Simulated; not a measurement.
## Moving the knobs of a GW run on BaIBr (Pnma)

Aim: change settings of a G0W0 run on BaIBr (Pnma) and see what moves.

Method: G0W0 on r2SCAN, plane waves, PAW.

## 1. Starting point

The structure is orthorhombic, space group Pnma (No. 62). The conventional cell has a = 8.814 Å, b = 5.124 Å, c = 10.192 Å, α = 90.00°, β = 90.00°, γ = 90.00°. Ba has 4 Br at 3.31 to 3.34 Å and 5 I at 3.67 to 3.76 Å nearest. I has 5 Ba at 3.67 to 3.76 Å nearest. Nearest to Br lie 4 Ba at 3.31 to 3.34 Å. Farther neighbours and most contacts between anions are not listed.

The cell and positions are those that the Materials Project relaxed with its own functionals (PBE, PBE+U or r2SCAN), kept fixed. Spin-orbit coupling is left out unless a step names it. The default PAW set here is soft_2. Its files were made with PBE.

## 2. The base run: 2×2×2 mesh, 638 empty bands, screening to 72 eV

Now the one-shot GW correction: screening in the RPA, then the self-energy of the levels asked for.

input.yaml

```yaml
crystal:
  lattice:
    - [8.81446039, 0.0, 0.0]
    - [0.0, 5.12429103, 0.0]
    - [0.0, 0.0, 10.19167839]
  atoms:
    - { symbol: Ba, position: [0.72882454, 0.25, 0.37513703] }
    - { symbol: Ba, position: [0.27117546, 0.75, 0.62486297] }
    - { symbol: Ba, position: [0.77117546, 0.75, 0.87513703] }
    - { symbol: Ba, position: [0.22882454, 0.25, 0.12486297] }
    - { symbol: I, position: [0.47161056, 0.25, 0.83177655] }
    - { symbol: I, position: [0.52838944, 0.75, 0.16822345] }
    - { symbol: I, position: [0.02838944, 0.75, 0.33177655] }
    - { symbol: I, position: [0.97161056, 0.25, 0.66822345] }
    - { symbol: Br, position: [0.8564719, 0.25, 0.06668585] }
    - { symbol: Br, position: [0.1435281, 0.75, 0.93331415] }
    - { symbol: Br, position: [0.6435281, 0.75, 0.56668585] }
    - { symbol: Br, position: [0.3564719, 0.25, 0.43331415] }
kpoints:
  mp_grid: { grid: [2, 2, 2] }
hamiltonian:
  xc: r2scan
scf:
  occupations: { method: fixed }
gw:
  n_empty_bands: 638
  ecut_chi: 72
  qp_bands: [v2, c2]
  qp_kpoints: band_edges
  screening: { model: contour_deformation }
```

Run with:

```bash
$ dft run input.yaml --threads 32 --pin off --max-ram 129024MiB --backend cuda --events-out ev --progress --plain --runs-dir out --devices 1 --max-vram 157GiB
```

Numbers of over 12 decimals in the logs are rounded to 6 here.

What it wrote:

```text
GPUs: using 1 of 1 available (devices: 1).
Engine: dft, aarch64-unknown-linux-gnu
Pseudopotentials: kind: paw
Pseudopotential: Ba, paw, valence charge 10, recommended cutoff 500 eV (meta_gga), Ba.paw
Pseudopotential: I, paw, valence charge 17, recommended cutoff 500 eV (meta_gga), I.paw
Pseudopotential: Br, paw, valence charge 7, recommended cutoff 500 eV (meta_gga), Br.paw
Functional definition: r2SCAN
  parameter k0 = 0.174
  parameter k1 = 0.065
  parameter a1 = 4.9479
  exchange = r2scan_x(k0 = k0, k1 = k1, a1 = a1)
  correlation = r2scan_c
device memory: the entry about to start is reckoned to put 9.0 GiB on a device that reports 182.5 GiB free (of which the cap on the GPU budget leaves the run 157.0 GiB)
GPU FFT provider: cuFFT
GPU libraries: cuBLAS 13.8.1, cuFFT 12.4.0, cuSOLVER 12.3.2
GPU matrix products: emulated (plane waves: as basis.precision tells), large ones in fixed point in workspaces of 1.00 GiB
Crystal: 12 atoms, lattice volume = 460.336 Å³
Basis set: ecut = 500 eV, 11719 PW (Γ), exchange–correlation on 288×160×300 points (64 copies of the dense FFT grid, shifted against one another)
Bands: 82, of which v1, the nominal top of the filled ones, is band 68 counted from 1 (67 counted from 0)
Symmetry: 8 space group operations
Space group: Pnma (ITA 62), of the structure as read, at distance tolerance 7.7e-5 Å
k-points: 8
Non-local potential: Ba, projectors of the file, l = 0: 3, l = 1: 2, l = 2: 2, l = 3: 2
Non-local potential: I, projectors of the file, l = 0: 2, l = 1: 2, l = 2: 2, l = 3: 2
Non-local potential: Br, projectors of the file, l = 0: 2, l = 1: 2, l = 2: 2
PAW form: soft (Blöchl's): semilocal exchange-correlation on the pseudo side does not see the compensation charge
PAW frozen core: Ba, regenerated for the run's functional (the file was generated under x = pbe(κ = 0.804, μ = 0.219515), c = pbe(β = 0.066725))
PAW frozen core: I, regenerated for the run's functional (the file was generated under x = pbe(κ = 0.804, μ = 0.219515), c = pbe(β = 0.066725))
PAW frozen core: Br, regenerated for the run's functional (the file was generated under x = pbe(κ = 0.804, μ = 0.219515), c = pbe(β = 0.066725))
PAW one-centre angular grid: Ba, 302 points (default); XC on 160 Gauss nodes
PAW one-centre angular grid: I, 590 points (default); XC on 160 Gauss nodes
PAW one-centre angular grid: Br, 302 points (default); XC on 160 Gauss nodes
Initial density: superposition of atomic densities (neutral atoms: chi_scale 0, normalization atom), corrected by the library's trained network
Initial wavefunctions: pseudopotential atomic-orbital guess
GPU buffer pool allocated for 216000 grid points (all kernels)
GPU transforms: local potential and band sums: pruned to the plane-wave sphere, on 72×40×75
[...]
NSCF: frozen V_eff on 8 k-points
[...]
device memory: the entry about to start is reckoned to put 16.9 GiB on a device that reports 182.5 GiB free (of which the cap on the GPU budget leaves the run 157.0 GiB)
NSCF: frozen V_eff on 8 k-points
G₀W₀ screening: q 1/8
[... further progress lines ...]
SCF converged after 6 iterations
Free energy (F): -65169.630195 eV
Harris-Foulkes:  -65169.630195 eV  (|F-HF|=2.70e-8)
Internal energy: -65169.630195 eV  (E = F + TS)
E sigma→0 (E₀):  -65169.630195 eV
Fermi energy:    4.740438 eV
--- Per-component energies (eV) ---
  E_band       = -1886.598568
  E_kinetic    = 1964.570161
  E_local      = -10541.157599  (includes V_loc(G=0)·N_el)
  E_nonlocal   = 141.242551
  E_hartree    = 4987.606765
  E_xc         = -2119.995018
  E_vxc        = -1611.887727  (∫ρ·V_xc dr)
  E_paw        = -49444.105305  (= ΣΔE_a)
  E_vpaw       = -1898.571390  (= ΣTr[D̂ρ^β])
  E_aug_tail   = -0.000124  (compensation charges beyond the density's cutoff)
  E_vtau       = 84.007930  (kinetic-family band-sum trace: ∫τ·v_τ [+ j·A + Jᵃ·Aᵃ] dr)
  E_ewald      = -10157.732725
  E_core_change = -0.058899  (= ΣΔE_core)
  E_smearing   = -0.000000  (= −TS)
  E_closure    = 0.000000  (closes the sum)
  Σ components = -65169.630195   (vs F -65169.630195, Δ=0.00e0)
--- Band table (eV; the first three rows and the last of 8) ---
[... rows of the band table ...]
--- G₀W₀: contour deformation, 6 samples at zero and on the imaginary axis and 1 off it, 8 q-points, 638 empty bands' worth ---
  eigenvalues of the whole cell's RPA ε∞ on this k-mesh (on a slab, of 1 + 4πα/V) = 3.3793, 3.3848, 3.4430; static W/v taken at q = 0 is 0.292368
  bands read: the sum over 706 bands ends inside a degenerate multiplet in 2 slots, whose members it reads at an even weight; the widest, k=6: bands 705 to 708 (counted from 1) at 2/4 each
  gw.qp_kpoints: band_edges: 8 of 8 stored k-points solved, in 1 pass; an edge of the gap read off the rows below is read off those points alone
    ik  band        ε_KS         Σx   Σc(E_QP)       V_xc       Z   E_QP_lin       E_QP  E_QP is
     0    67      4.6032   -18.2883     1.9981   -15.4885  0.8066     3.7943     3.8014  root
     0    68      4.7404   -18.0673     1.9251   -15.3401  0.8078     3.9314     3.9384  root
     0    69      8.7294    -5.0611    -3.3665    -8.9736  0.8365     9.2782     9.2755  root
     0    70      9.3711    -5.5308    -3.4986    -9.6477  0.8328     9.9932     9.9894  root
     1    67      4.4843   -18.1802     2.0193   -15.3442  0.8057     3.6601     3.6677  root
     1    68      4.4843   -18.1802     2.0193   -15.3442  0.8057     3.6601     3.6677  root
     1    69      9.2014    -5.4143    -3.4701    -9.4901  0.8325     9.8107     9.8071  root
     1    70      9.2014    -5.4143    -3.4701    -9.4901  0.8325     9.8107     9.8071  root
[...]
7    67      4.3592   -17.7667     1.9983   -14.9226  0.8047     3.5052     3.5134  root
     7    68      4.3592   -17.7667     1.9983   -14.9226  0.8047     3.5052     3.5134  root
     7    69     10.3158    -6.2460    -3.6913   -10.6687  0.8262    11.0530    11.0472  root
     7    70     10.3158    -6.2460    -3.6913   -10.6687  0.8262    11.0530    11.0472  root
```

It took 9.1 s on 1 × NVIDIA GB200 with 32 threads of Arm Neoverse V2, shared host; peak memory 4.9 GiB.

The column dr2 measures how far the density is from self-consistency, as an energy; F and HF (Harris–Foulkes) agree once it is small.

Numbers from this step:

```yaml
bands_summed: 706
rpa_eps_infinity_on_this_mesh_eigenvalues: 3.379, 3.385, 3.443
plane_waves_in_the_screening_matrix: 629
q_points_in_the_mesh: 8
g0w0_gap_on_the_mesh: 5.337 eV
k_of_the_valence_top: 0, 0, 0
k_of_the_conduction_bottom: 0, 0, 0
starting_gap_on_the_mesh: 3.989 eV
z_at_the_valence_top: 0.8078
z_at_the_conduction_bottom: 0.8365
least_direct_g0w0_gap_on_the_computed_points: 5.337 eV
```

The gap on the mesh goes from 3.99 eV to 5.34 eV, a correction of +1.35 eV. Between the two edge states, bare exchange in place of the xc potential would open the gap by 6.64 eV, and correlation takes back 5.29 eV.

## 3. Variant: no symmetry

input.yaml, as its differences from that of step 2:

```diff
@@ -18,2 +18,3 @@
     - { symbol: Br, position: [0.3564719, 0.25, 0.43331415] }
+  symmetry: { detect: false }
 kpoints:
@@ -25,4 +26,4 @@
 gw:
-  n_empty_bands: 638
-  ecut_chi: 72
+  n_empty_bands: 485
+  ecut_chi: 60
   qp_bands: [v2, c2]
```

What it wrote:

```text
GPUs: using 1 of 1 available (devices: 1).
[...]
GPU FFT provider: cuFFT
GPU libraries: cuBLAS 13.8.1, cuFFT 12.4.0, cuSOLVER 12.3.2
[...]
Crystal: 12 atoms, lattice volume = 460.336 Å³
Basis set: ecut = 500 eV, 11719 PW (Γ), exchange–correlation on 288×160×300 points (64 copies of the dense FFT grid, shifted against one another)
Bands: 82, of which v1, the nominal top of the filled ones, is band 68 counted from 1 (67 counted from 0)
Symmetry: 1 space group operations
k-points: 8
[...]
GPU buffer pool allocated for 216000 grid points (all kernels)
[...]
SCF iter   1: F=—  HF=-65169.503934 eV  |F-HF|=—  |Δ(HF+E_count)|=         —  Δρ=3.50e-3  dr2=1.03e-1  dr2_τ=2.07e-2  ethr=1.77e-3  ⟨swp⟩=8.4  Hψ=2682  notcnv=0  defer=89
[...]
SCF iter   6: F=-65169.630195 eV  HF=-65169.630195 eV  |F-HF|=2.49e-8  |Δ(HF+E_count)|=   1.53e-6  Δρ=3.98e-6  dr2=6.30e-8  dr2_τ=1.20e-8  ethr=7.35e-11  ⟨swp⟩=17.1  Hψ=4913  notcnv=0
SCF 1 converged in 6 iterations: F = -65169.630195 eV  dr2 = 6.30e-8
[...]
NSCF: frozen V_eff on 8 k-points
[...]
G₀W₀ screening: q 1/8
[... further progress lines ...]
SCF converged after 6 iterations
Free energy (F): -65169.630195 eV
[...]
Internal energy: -65169.630195 eV  (E = F + TS)
E sigma→0 (E₀):  -65169.630195 eV
Fermi energy:    4.740438 eV
[...]
--- Band table (eV; the first three rows and the last of 8) ---
[... rows of the band table ...]
[...]
0    67      4.6032   -18.2883     2.1049   -15.4885  0.8083     3.9029     3.9083  root
     0    68      4.7404   -18.0673     2.0373   -15.3401  0.8094     4.0453     4.0505  root
     0    69      8.7294    -5.0611    -3.3100    -8.9736  0.8371     9.3353     9.3319  root
     0    70      9.3711    -5.5308    -3.4362    -9.6477  0.8334    10.0565    10.0518  root
     1    67      4.4843   -18.1802     2.1240   -15.3442  0.8074     3.7666     3.7723  root
     1    68      4.4843   -18.1802     2.1240   -15.3442  0.8074     3.7666     3.7723  root
     1    69      9.2014    -5.4143    -3.4080    -9.4901  0.8332     9.8736     9.8691  root
     1    70      9.2014    -5.4143    -3.4080    -9.4901  0.8332     9.8736     9.8691  root
[...]
7    67      4.3592   -17.7667     2.1025   -14.9226  0.8062     3.6113     3.6177  root
     7    68      4.3592   -17.7667     2.1025   -14.9226  0.8062     3.6113     3.6177  root
     7    69     10.3158    -6.2460    -3.6171   -10.6687  0.8270    11.1286    11.1214  root
     7    70     10.3158    -6.2460    -3.6171   -10.6687  0.8270    11.1286    11.1214  root
```

Run time: 7.8 s. Hardware: 1 × NVIDIA GB200 with 32 threads; peak memory 4.2 GiB.

The G0W0 gap on the mesh is 5.281 eV.

Against the base:

```csv
setting,base,variant
empty bands,638,485
screening cutoff (eV),72,60
symmetry detection,-,false
```

```csv
quantity,variant,base
starting gap on the mesh,3.989,3.989
G0W0 gap on the mesh,5.281,5.337
least direct G0W0 gap on the computed points,5.281,5.337
Z at the valence top,0.809,0.808
Z at the conduction bottom,0.837,0.837
```

## 4. Results

```
base        : 5.34 eV, 9.1 s
no symmetry : 5.28 eV, 7.8 s
```

No symmetry: the gap moves by −0.06 eV. The variant differs from the base in empty bands, screening cutoff and symmetry detection together, so the change can't be laid to one of them. Symmetry itself changes the cost, not the physics. All runs here use a coarse mesh and modest cutoffs; they test settings and are not final values. The 2×2×2 mesh is coarse for this cell (its supercell is 10 Å along the shortest edge). The RPA ε∞ on it, from the r2SCAN start, is 3.38 and 3.44; such meshes misread the long-range screening, most where the gap is narrow. The many-body steps are scalar-relativistic: spin-orbit coupling is not in them.

[Paths, hosts, dates, memory and timing lines, banners, echoed tables and standing remarks are left out of the program output.]

[Logs are printed without paths, hosts, clocks, repeated set-up lines and the standing remarks that a program may print on its own settings, such as how far it seeks lower states.]

[Runs of the session that timed out or met a known fault of the program may be left out.]

[Cells called generated may have been cut or substituted from an entry of the Crystallography Open Database or the Materials Project.]

[Hosts, paths, dates, database ids (printed as entryN), source tags and the programs' standing remarks are cut or masked in the printed files.]
